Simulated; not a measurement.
**Ba2DySbO6: unfolded bands**

Wanted: the spectral function A(k,E) of Ba2DySbO6 along the parent's path. Spin–orbit coupling is left out of the bands unless a step names it.

Method: DFT, LDA+U, plane-wave PAW, default files, scalar-relativistic.

In doubt: a part-filled 4f shell, where there is one, can sit in one of many states, so energies may not be the lowest and differences between runs may mislead; derivatives with an open 4f shell can jump between states, which bears on forces and vibrations.

## (1) Set-up

Symmetry: Fm-3m, No. 225, cubic system. The conventional cell has a = 8.431 Å, b = 8.431 Å, c = 8.431 Å, α = 90.00°, β = 90.00°, γ = 90.00°. Dy has 6 O at 2.23 Å nearest. Nearest to Ba lie 12 O at 2.98 Å. Nearest to Sb lie 6 O at 1.98 Å. Nearest to O lie 1 Sb at 1.98 Å and 1 Dy at 2.23 Å and 4 Ba at 2.98 Å. Farther neighbours and most contacts between anions are not listed.

## (2) Unfolding onto the small cell

The supercell folds the bands of 2 small cells together. Projecting each state on the small cell's wave vectors undoes that and gives the initial-state part of what angle-resolved photoemission maps, without matrix elements.

input.yaml reads:

```yaml
crystal:
  lattice:
    - [0.0, 4.2155, 4.2155]
    - [4.2155, 0.0, 4.2155]
    - [4.2155, 4.2155, 0.0]
  atoms:
    - { symbol: Dy, position: [0.5, 0.5, 0.5], spin: 5.0 }
    - { symbol: Ba, position: [0.75, 0.75, 0.75] }
    - { symbol: Ba, position: [0.25, 0.25, 0.25] }
    - { symbol: Sb, position: [0.0, 0.0, 0.0] }
    - { symbol: O, position: [0.765, 0.765, 0.235] }
    - { symbol: O, position: [0.235, 0.235, 0.765] }
    - { symbol: O, position: [0.765, 0.235, 0.765] }
    - { symbol: O, position: [0.235, 0.765, 0.765] }
    - { symbol: O, position: [0.235, 0.765, 0.235] }
    - { symbol: O, position: [0.765, 0.235, 0.235] }
magnetization:
  spin_polarized: true
kpoints:
  mp_grid: { grid: [6, 6, 6] }
  band_path:
    path:
      - [[0.0, 0.0, 0.0], [0.5, 0.0, 0.5], [0.625, 0.25, 0.625]]
      - [[0.375, 0.375, 0.75], [0.0, 0.0, 0.0], [0.5, 0.5, 0.5], [0.5, 0.25, 0.75], [0.5, 0.0, 0.5]]
    npoints: 8
scf:
  occupations: { method: fermi_dirac, width: 0.02 }
  n_extra_bands: 10
hamiltonian:
  xc: lda
  pseudopotentials: { kind: paw }
  hubbard: [{ species: Dy, l: f, u_eff: 6 }]
output:
  forces: true
  stress: true
  dos:
    projected: true
    de: 0.05
    e_range: [-30, 12]
    nscf_kmesh: { grid: [8, 8, 8] }
  fatbands: true
  eigenstates:
    kpoints:
      - [0.0, 0.0, 0.0]
      - [0.0625, 0.0, 0.0625]
      - [0.125, 0.0, 0.125]
      - [0.1875, 0.0, 0.1875]
      - [0.25, 0.0, 0.25]
      - [0.3125, 0.0, 0.3125]
      # [... 45 more points ...]
      - [-0.375, -0.375, 0.0]
      - [-0.4375, -0.4375, 0.0]
    e_range: [-9.0, 7.0]
    unfold: { supercell_matrix: [[0, 1, 1], [1, 0, 1], [1, 1, 0]] }
```

Command:

```bash
> dft run input.yaml --threads 4 --pin off --max-ram 10240MiB --backend cpu --events-out ev --progress --plain --runs-dir out
```

Numbers of over 12 decimals in the logs are rounded to 6 here.

Output:

```text
Warning: the band count 56 (scf.n_extra_bands) hosts the net moment |M| = 5.0000 μB (N_el = 91) but caps the reachable moment at 2·n_bands − N_el = 21.0000 μB, below the 58 bands that the automatic rule leaves for it — a moment growing past the seed, or the majority channel's smearing tail, pins there with fewer empty majority states than that count leaves; raise or omit scf.n_extra_bands unless the cap is intended
Dy: projections on atomic orbitals take those of the free atom [Kr 4d10] 4f10 5s2 5p6 5d0 6s2, of charge +0.00 (hamiltonian.pseudopotentials.projection_atoms); the dataset's partial waves leave at most 3.1e-4 of an orbital's norm unspanned inside its sphere
Ba: projections on atomic orbitals take those of the free atom [Kr 4d10] 5s2 5p6 6s2, of charge +0.00 (hamiltonian.pseudopotentials.projection_atoms); the dataset's partial waves leave at most 9.7e-6 of an orbital's norm unspanned inside its sphere
Sb: projections on atomic orbitals take those of the free atom [Kr] 4d10 5s2 5p3, of charge +0.00 (hamiltonian.pseudopotentials.projection_atoms); the dataset's partial waves leave at most 3.6e-6 of an orbital's norm unspanned inside its sphere
O: projections on atomic orbitals take those of the free atom [He] 2s2 2p4, of charge +0.00 (hamiltonian.pseudopotentials.projection_atoms); the dataset's partial waves leave at most 1.9e-8 of an orbital's norm unspanned inside its sphere
scf.n_extra_bands = 10 over 46 filled bands (N_el = 91.0): the run solves 56 bands
Engine: dft, x86_64-unknown-linux-gnu
Pseudopotentials: kind: paw
Pseudopotential: Dy, paw, valence charge 20, recommended cutoff 420 eV (normal), Dy.paw
Pseudopotential: Ba, paw, valence charge 10, recommended cutoff 420 eV (normal), Ba.paw
Pseudopotential: Sb, paw, valence charge 15, recommended cutoff 420 eV (normal), Sb.paw
Pseudopotential: O, paw, valence charge 6, recommended cutoff 420 eV (normal), O.paw
Functional definition: SPW92
  exchange = slater_x
  correlation = pw_c
Crystal: 10 atoms, lattice volume = 149.823 Å³
Basis set: ecut = 420 eV, 2891 PW (Γ)
Bands: 62, of which v1, the nominal top of the filled ones, is band 46 counted from 1 (45 counted from 0)
Symmetry: 48 space group operations
Space group: Fm-3m (ITA 225), of the structure as read, at distance tolerance 5.3e-5 Å
Magnetic group: BNS 225.116 (UNI 1618), of the structure as read, at distance tolerance 5.3e-5 Å
k-points: 16 of 216
Non-local potential: Dy, projectors of the file, l = 0: 3, l = 1: 2, l = 2: 2, l = 3: 3
Non-local potential: Ba, projectors of the file, l = 0: 3, l = 1: 2, l = 2: 2, l = 3: 2
Non-local potential: Sb, projectors of the file, l = 0: 2, l = 1: 2, l = 2: 2, l = 3: 2
Non-local potential: O, projectors of the file, l = 0: 2, l = 1: 2, l = 2: 1
PAW form: soft (Blöchl's): semilocal exchange-correlation on the pseudo side does not see the compensation charge
PAW frozen core: Dy, regenerated for the run's functional, and the local potential with it (the file was generated under x = pbe(κ = 0.804, μ = 0.219515), c = pbe(β = 0.066725))
PAW frozen core: Ba, regenerated for the run's functional, and the local potential with it (the file was generated under x = pbe(κ = 0.804, μ = 0.219515), c = pbe(β = 0.066725))
PAW frozen core: Sb, regenerated for the run's functional, and the local potential with it (the file was generated under x = pbe(κ = 0.804, μ = 0.219515), c = pbe(β = 0.066725))
PAW frozen core: O, regenerated for the run's functional, and the local potential with it (the file was generated under x = pbe(κ = 0.804, μ = 0.219515), c = pbe(β = 0.066725))
PAW one-centre angular grid: Dy, 590 points (default); XC on 64 Gauss nodes
PAW one-centre angular grid: Ba, 194 points (default); XC on 64 Gauss nodes
PAW one-centre angular grid: Sb, 590 points (default); XC on 64 Gauss nodes
PAW one-centre angular grid: O, 110 points (default); XC on 64 Gauss nodes
Initial density: superposition of atomic densities (chi_scale 0.1, normalization cell, long waves kept (reshape's long-wave potential 0.01 eV rms))
Initial wavefunctions: pseudopotential atomic-orbital guess
Functional: x = slater, c = lda
SCF iter   1: F=—  HF=-31633.660139 eV  |F-HF|=—  |Δ(HF+E_count)|=         —  Δρ=4.54e-2 (↑4.54e-2 ↓4.34e-2)  dr2=2.02e1  dr2_m=4.46e-1  M=5.000 μB ∫|m|=5.000 μB  β_m=0.30  ethr=3.10e-3  ⟨swp⟩=7.8  Hψ=9248  notcnv=0  defer=126
preconditioner: auto → Resta (q_TF=auto, 2.511 Å⁻¹)  ε∞=4.0  [insulator: Δε(μ)=3.242 eV  Ē_g=16.396 eV  σ=0.020 eV  W_gap=1.00  n_scr=50 (ndim 8)  ℏωp=28.6 eV  f_vac=0.000  D(μ)=0.00/eV (n_scr^D=0)  ε∞_Penn≈4.0]
spin=Collinear: Resta preconditioning applied to the charge; magnetization (m = ρ↑ − ρ↓) channel mixes plain (no charge-response kernel on spin).
SCF iter   2: F=—  HF=-31629.741733 eV  |F-HF|=—  |Δ(HF+E_count)|=    3.92e0  Δρ=2.91e-2 (↑2.39e-2 ↓2.91e-2)  dr2=5.52e0  dr2_m=3.64e-1  M=5.000 μB ∫|m|=5.000 μB  β_m=0.45  ethr=3.10e-3  ⟨swp⟩=5.8  Hψ=4520  notcnv=0  defer=1
SCF iter   3: F=—  HF=-31628.623723 eV  |F-HF|=—  |Δ(HF+E_count)|=    1.12e0  Δρ=1.28e-2 (↑1.17e-2 ↓1.28e-2)  dr2=7.02e-1  dr2_m=8.36e-2  M=5.000 μB ∫|m|=5.052 μB  β_m=0.51  ethr=3.10e-3  ⟨swp⟩=5.7  Hψ=4344  notcnv=0  defer=3
SCF iter   4: F=—  HF=-31628.542573 eV  |F-HF|=—  |Δ(HF+E_count)|=   8.12e-2  Δρ=3.25e-3 (↑2.73e-3 ↓3.25e-3)  dr2=4.97e-2  dr2_m=5.66e-4  M=5.000 μB ∫|m|=5.074 μB  β_m=0.59  ethr=7.71e-4  ⟨swp⟩=6.7  Hψ=5157  notcnv=0  defer=2
SCF iter   5: F=—  HF=-31628.551047 eV  |F-HF|=—  |Δ(HF+E_count)|=   8.47e-3  Δρ=1.20e-3 (↑1.20e-3 ↓1.16e-3)  dr2=7.86e-3  dr2_m=1.19e-5  M=5.000 μB ∫|m|=5.057 μB  β_m=0.60  ethr=5.47e-5  ⟨swp⟩=6.0  Hψ=4549  notcnv=0  defer=2
SCF iter   6: F=—  HF=-31628.550511 eV  |F-HF|=—  |Δ(HF+E_count)|=   5.36e-4  Δρ=5.24e-4 (↑5.24e-4 ↓4.19e-4)  dr2=1.07e-3  dr2_m=8.33e-5  M=5.000 μB ∫|m|=5.051 μB  β_m=0.73  ethr=8.64e-6  ⟨swp⟩=3.2  Hψ=4075  notcnv=0  defer=2
SCF iter   7: F=—  HF=-31628.551666 eV  |F-HF|=—  |Δ(HF+E_count)|=   1.15e-3  Δρ=3.52e-4 (↑1.02e-4 ↓3.52e-4)  dr2=3.12e-4  dr2_m=2.75e-5  M=5.000 μB ∫|m|=5.043 μB  β_m=0.87  ethr=1.18e-6  ⟨swp⟩=3.2  Hψ=3859  notcnv=0
SCF iter   8: F=—  HF=-31628.551763 eV  |F-HF|=—  |Δ(HF+E_count)|=   9.76e-5  Δρ=5.64e-5 (↑3.54e-5 ↓5.64e-5)  dr2=2.01e-5  dr2_m=7.69e-7  M=5.000 μB ∫|m|=5.040 μB  β_m=0.88  ethr=3.43e-7  ⟨swp⟩=2.2  Hψ=3659  notcnv=0
Bands: 56, of which v1, the nominal top of the filled ones, is band 46 counted from 1 (45 counted from 0)
Symmetry: 4 space group operations
k-points: 68 of 216
Initial density: handed on by an earlier stage of this run
SCF iter   1: F=—  HF=-31628.610467 eV  |F-HF|=—  |Δ(HF+E_count)|=         —  Δρ=1.28e-2 (↑7.07e-5 ↓1.28e-2)  dr2=3.63e-2  dr2_m=5.60e-2  M=5.000 μB ∫|m|=5.030 μB  ethr=1.10e-6  ⟨swp⟩=11.0  Hψ=54125  notcnv=0  defer=259
iteration 1: the SCF starts in the orbital order of the open f shells that the search before it chose, by its bands or by converging an SCF in each of two, with that order's moments; no other order was found more than 0.2 meV higher (one found slightly lower counts as degenerate)
preconditioner: auto → Resta (q_TF=auto, 2.511 Å⁻¹)  ε∞=4.2  [insulator: Δε(μ)=3.777 eV  Ē_g=16.069 eV  σ=0.020 eV  W_gap=1.00  n_scr=50 (ndim 8)  ℏωp=28.6 eV  f_vac=0.000  D(μ)=0.00/eV (n_scr^D=0)  ε∞_Penn≈4.2]
spin=Collinear: Resta preconditioning applied to the charge; magnetization (m = ρ↑ − ρ↓) channel mixes plain (no charge-response kernel on spin).
SCF iter   2: F=—  HF=-31628.618151 eV  |F-HF|=—  |Δ(HF+E_count)|=   7.68e-3  Δρ=7.12e-4 (↑7.12e-4 ↓6.22e-4)  dr2=2.30e-3  dr2_m=3.05e-5  M=5.000 μB ∫|m|=5.034 μB  β_m=0.30  ethr=1.10e-6  ⟨swp⟩=5.6  Hψ=28100  notcnv=0  defer=1
SCF iter   3: F=—  HF=-31628.617599 eV  |F-HF|=—  |Δ(HF+E_count)|=   5.51e-4  Δρ=3.96e-4 (↑3.96e-4 ↓2.65e-4)  dr2=5.08e-4  dr2_m=1.88e-5  M=5.000 μB ∫|m|=5.034 μB  β_m=0.40  ethr=1.10e-6  ⟨swp⟩=2.0  Hψ=14178  notcnv=0  defer=5
SCF iter   4: F=—  HF=-31628.617461 eV  |F-HF|=—  |Δ(HF+E_count)|=         —  Δρ=1.71e-4 (↑1.71e-4 ↓1.05e-4)  dr2=5.58e-5  dr2_m=1.07e-5  M=5.000 μB ∫|m|=5.035 μB  β_m=0.40  ethr=5.58e-7  ⟨swp⟩=2.1  Hψ=10538  notcnv=0  defer=34
Mixer restart at iter 4: flushing history
SCF iter   5: F=—  HF=-31628.617462 eV  |F-HF|=—  |Δ(HF+E_count)|=   4.20e-7  Δρ=1.05e-4 (↑1.05e-4 ↓9.40e-5)  dr2=1.82e-5  dr2_m=7.33e-6  M=5.000 μB ∫|m|=5.035 μB  β_m=0.56  ethr=6.13e-8  ⟨swp⟩=1.9  Hψ=9106  notcnv=0  defer=47
SCF iter   6: F=—  HF=-31628.617487 eV  |F-HF|=—  |Δ(HF+E_count)|=   2.55e-5  Δρ=7.44e-5 (↑2.11e-5 ↓7.44e-5)  dr2=1.72e-6  dr2_m=2.38e-6  M=5.000 μB ∫|m|=5.035 μB  β_m=0.33  ethr=2.00e-8  ⟨swp⟩=2.0  Hψ=13615  notcnv=0  defer=56
SCF iter   7: F=—  HF=-31628.617504 eV  |F-HF|=—  |Δ(HF+E_count)|=   1.62e-5  Δρ=5.06e-5 (↑4.20e-5 ↓5.06e-5)  dr2=3.50e-6  dr2_m=1.50e-6  M=5.000 μB ∫|m|=5.035 μB  β_m=0.84  ethr=1.90e-9  ⟨swp⟩=3.0  Hψ=14594  notcnv=0  defer=53
SCF iter   8: F=—  HF=-31628.617530 eV  |F-HF|=—  |Δ(HF+E_count)|=   2.60e-5  Δρ=5.38e-5 (↑3.33e-5 ↓5.38e-5)  dr2=5.37e-6  dr2_m=7.60e-7  M=5.000 μB ∫|m|=5.035 μB  β_m=0.41  ethr=1.90e-9  ⟨swp⟩=3.0  Hψ=17516  notcnv=0  defer=49
SCF iter   9: F=—  HF=-31628.617547 eV  |F-HF|=—  |Δ(HF+E_count)|=   1.77e-5  Δρ=4.09e-5 (↑1.82e-5 ↓4.09e-5)  dr2=1.32e-6  dr2_m=5.59e-7  M=5.000 μB ∫|m|=5.035 μB  β_m=0.43  ethr=1.90e-9  ⟨swp⟩=3.0  Hψ=17111  notcnv=0  defer=52
SCF iter  10: F=—  HF=-31628.617575 eV  |F-HF|=—  |Δ(HF+E_count)|=   2.82e-5  Δρ=3.75e-5 (↑2.09e-5 ↓3.75e-5)  dr2=1.87e-6  dr2_m=4.09e-7  M=5.000 μB ∫|m|=5.035 μB  β_m=0.19  ethr=1.45e-9  ⟨swp⟩=3.1  Hψ=19157  notcnv=0  defer=53
SCF iter  11: F=—  HF=-31628.617596 eV  |F-HF|=—  |Δ(HF+E_count)|=   2.09e-5  Δρ=3.33e-5 (↑1.53e-5 ↓3.33e-5)  dr2=7.28e-7  dr2_m=4.10e-7  M=5.000 μB ∫|m|=5.035 μB  β_m=0.42  ethr=1.45e-9  ⟨swp⟩=3.0  Hψ=18313  notcnv=0  defer=58
SCF iter  12: F=—  HF=-31628.617629 eV  |F-HF|=—  |Δ(HF+E_count)|=   3.27e-5  Δρ=2.21e-5 (↑1.05e-5 ↓2.21e-5)  dr2=4.33e-7  dr2_m=1.71e-7  M=5.000 μB ∫|m|=5.035 μB  β_m=0.87  ethr=8.00e-10  ⟨swp⟩=4.0  Hψ=21829  notcnv=0  defer=67
SCF iter  13: F=—  HF=-31628.617636 eV  |F-HF|=—  |Δ(HF+E_count)|=   7.37e-6  Δρ=1.68e-5 (↑7.02e-6 ↓1.68e-5)  dr2=2.66e-7  dr2_m=8.77e-8  M=5.000 μB ∫|m|=5.035 μB  β_m=0.94  ethr=4.76e-10  ⟨swp⟩=3.5  Hψ=20047  notcnv=0  defer=82
SCF iter  14: F=—  HF=-31628.617640 eV  |F-HF|=—  |Δ(HF+E_count)|=   3.37e-6  Δρ=1.71e-5 (↑1.03e-5 ↓1.71e-5)  dr2=5.90e-7  dr2_m=5.00e-8  M=5.000 μB ∫|m|=5.035 μB  β_m=0.77  ethr=2.92e-10  ⟨swp⟩=3.0  Hψ=19212  notcnv=0  defer=84
SCF iter  15: F=—  HF=-31628.617641 eV  |F-HF|=—  |Δ(HF+E_count)|=   8.64e-7  Δρ=1.88e-6 (↑1.88e-6 ↓1.77e-6)  dr2=1.28e-8  dr2_m=3.67e-10  M=5.000 μB ∫|m|=5.035 μB  β_m=0.85  ethr=1.10e-10  ⟨swp⟩=8.5  Hψ=48096  notcnv=0
SCF iter  16: F=—  HF=-31628.617568 eV  |F-HF|=—  |Δ(HF+E_count)|=         —  Δρ=6.86e-4 (↑1.21e-5 ↓6.86e-4)  dr2=1.02e-4  dr2_m=1.57e-4  M=5.000 μB ∫|m|=5.035 μB  β_m=0.85  ethr=1.41e-11  ⟨swp⟩=7.2  Hψ=30288  notcnv=0  defer=2
Mixer restart at iter 16: flushing history
SCF iter  17: F=—  HF=-31628.617661 eV  |F-HF|=—  |Δ(HF+E_count)|=   9.30e-5  Δρ=1.21e-4 (↑1.89e-5 ↓1.21e-4)  dr2=3.82e-6  dr2_m=4.31e-6  M=5.000 μB ∫|m|=5.035 μB  β_m=0.92  ethr=1.41e-11  ⟨swp⟩=5.0  Hψ=28705  notcnv=0
SCF iter  18: F=—  HF=-31628.617667 eV  |F-HF|=—  |Δ(HF+E_count)|=   6.50e-6  Δρ=1.85e-5 (↑4.27e-6 ↓1.85e-5)  dr2=1.67e-7  dr2_m=9.91e-8  M=5.000 μB ∫|m|=5.035 μB  β_m=0.96  ethr=1.41e-11  ⟨swp⟩=5.8  Hψ=43002  notcnv=0
SCF iter  19: F=—  HF=-31628.617668 eV  |F-HF|=—  |Δ(HF+E_count)|=   1.16e-6  Δρ=1.37e-5 (↑8.22e-6 ↓1.37e-5)  dr2=3.48e-7  dr2_m=4.54e-8  M=5.000 μB ∫|m|=5.035 μB  β_m=0.98  ethr=1.41e-11  ⟨swp⟩=3.4  Hψ=20044  notcnv=0
SCF iter  20: F=—  HF=-31628.617669 eV  |F-HF|=—  |Δ(HF+E_count)|=   8.04e-7  Δρ=1.75e-5 (↑1.44e-5 ↓1.75e-5)  dr2=1.01e-6  dr2_m=3.84e-8  M=5.000 μB ∫|m|=5.035 μB  β_m=0.23  ethr=1.41e-11  ⟨swp⟩=4.0  Hψ=21677  notcnv=0
SCF iter  21: F=—  HF=-31628.617670 eV  |F-HF|=—  |Δ(HF+E_count)|=   3.78e-7  Δρ=9.94e-6 (↑1.77e-6 ↓9.94e-6)  dr2=3.38e-8  dr2_m=3.55e-8  M=5.000 μB ∫|m|=5.035 μB  β_m=0.63  ethr=1.41e-11  ⟨swp⟩=3.3  Hψ=37313  notcnv=0
SCF iter  22: F=-31628.617671 eV  HF=-31628.617671 eV  |F-HF|=6.62e-8  |Δ(HF+E_count)|=   1.61e-6  Δρ=4.81e-6 (↑4.81e-6 ↓4.52e-6)  dr2=8.89e-8  dr2_m=1.42e-9  M=5.000 μB ∫|m|=5.035 μB  ethr=1.41e-11  ⟨swp⟩=4.1  Hψ=39283  notcnv=0
SCF 1 converged in 22 iterations: F = -31628.617671 eV  dr2 = 8.89e-8
  greatest PAW one-centre occupation: 1.001 electrons in one spin orbital (limit 2), on the Dy atom at site 0 (counted from 0), in its partial waves of l = 0
NSCF: frozen V_eff on 50 k-points
NSCF: frozen V_eff on 150 k-points
[...]
SCF converged after 30 iterations (8 of them in the search for the orbital order of the open f shells)
Magnetization: 5.0000 μB (48.0000 up, 43.0000 down)
Absolute magnetization: 5.0329 μB (∫|ρ↑−ρ↓|, with the PAW one-centre terms)
Spin contamination: 0.0049 ħ² per cell (⟨S²⟩ above its minimum at these occupations)
Per-site moments (μB) at R_I (Å): [(4.895958, 0.9216136875), (0.000521607, 1.230690), (0.000521607, 1.230690), (0.000140915, 0.817280), (-0.00192015, 0.817280), (-0.00192015, 0.817280), (-0.00192015, 0.817280), (-0.002103, 0.817280), (-0.00192015, 0.817280), (-0.002103, 0.817280)]
Free energy (F): -31628.617671 eV
Harris-Foulkes:  -31628.617671 eV  (|F-HF|=6.62e-8)
Internal energy: -31628.617671 eV  (E = F + TS)
E sigma→0 (E₀):  -31628.617671 eV
Fermi energy:    11.643956 eV
--- Per-component energies (eV) ---
  E_band       = -137.706598
  E_kinetic    = 1977.143730
  E_local      = -7846.812750  (includes V_loc(G=0)·N_el)
  E_nonlocal   = 1551.598971
  E_hartree    = 3242.718089
  E_xc         = -1098.604970
  E_vxc        = -1152.239268  (∫ρ·V_xc dr)
  E_hubbard    = 0.313949  (on-site DFT+U / exact-exchange correction)
  E_vhub       = -26.510877  (the Hubbard potential's part of the band-sum identity)
  E_paw        = -22115.669827  (= ΣΔE_a)
  E_vpaw       = -1126.323468  (= ΣTr[D̂ρ^β])
  E_aug_tail   = 0.014841  (compensation charges beyond the density's cutoff)
  E_ewald      = -7342.599608
  E_core_change = 3.279904  (= ΣΔE_core)
  E_smearing   = -0.000000  (= −TS)
  E_closure    = -0.000000  (closes the sum)
  Σ components = -31628.617671   (vs F -31628.617671, Δ=0.00e0)
--- Forces (eV/Å), atoms counted from 1 ---
  atom   1  Dy     0.00000000     0.00000000     0.00000000
  atom   2  Ba     0.00318189     0.00074397    -0.00074397
  atom   3  Ba    -0.00318189    -0.00074397     0.00074397
  atom   4  Sb     0.00000000     0.00000000     0.00000000
  atom   5  O     -0.00301805    -0.00109450    -0.44397536
  atom   6  O      0.00301805     0.00109450     0.44397536
  atom   7  O      0.00301805    -0.44397536    -0.00109450
  atom   8  O     -0.40380905     0.00294618    -0.00294618
  atom   9  O     -0.00301805     0.44397536     0.00109450
  atom  10  O      0.40380905    -0.00294618     0.00294618
  max |Σ_I F_I| component: 4.68e-17 eV/Å
--- Stress (GPa, compression-positive) ---
       -4.373556       0.047384      -0.047384
        0.047330      -4.496096      -0.023311
       -0.047330      -0.023311      -4.496096
  P = ⅓ Tr σ = -4.4552 GPa (-44.552 kbar)
--- Band table (eV; the first three rows and the last of 136) ---
  k-point 0 ↑: bands = [... 42 lower, 9.2219, 9.2240, 9.2391, 9.6958, 9.6960, 9.6965, 13.5363, 14.3118, ... 6 higher]
  k-point 1 ↑: bands = [... 42 lower, 8.8276, 9.1944, 9.1978, 9.5722, 9.5724, 9.6379, 13.9678, 14.5841, ... 6 higher]
  k-point 2 ↑: bands = [... 42 lower, 8.8965, 9.0416, 9.0440, 9.4256, 9.4283, 9.4970, 14.7877, 14.9934, ... 6 higher]
  k-point 67 ↓: bands = [... 42 lower, 9.3414, 13.8707, 14.0368, 14.1289, 14.3247, 14.4761, 14.8825, 15.9290, ... 6 higher]
Occupation matrices written to <dir>
```

Wall time 2.2 min (4 threads of Intel Xeon Platinum 8259CL at 2.50GHz (Skylake/Cascade Lake), shared host); peak memory 2.1 GiB; 8.6 min of CPU time.

The column dr2 measures how far the density is from self-consistency, as an energy; F and HF (Harris–Foulkes) agree once it is small.

This step gave:

```yaml
free_energy: -31628.6177 eV
fermi_energy: 11.64 eV
magnetization: 5.000 μB
absolute_magnetization: 5.033 μB
symmetry_operations: 4
pressure: -4.455 GPa
gap_on_the_k_mesh: 3.840 eV
zero_of_energy: valence-band maximum
share_of_occupied_states_in_no_projected_shell: 0.0091 of the occupied states in the window
gap_on_the_path: 3.840 eV
least_direct_gap_on_the_path: 3.840 eV
valence_top_on_path: 0 eV
```

[end of part 1 of 3]

[Logs are printed without paths, hosts, clocks, repeated set-up lines and the standing remarks that a program may print on its own settings, such as how far it seeks lower states.]

[Hosts, paths, dates, database ids (printed as entryN), source tags and the programs' standing remarks are cut or masked in the printed files.]

[Maps of the electrostatic potential energy from the program leave out the sawtooth potential of an applied field or a dipole correction, so their vacuum need not be flat; work functions include it.]
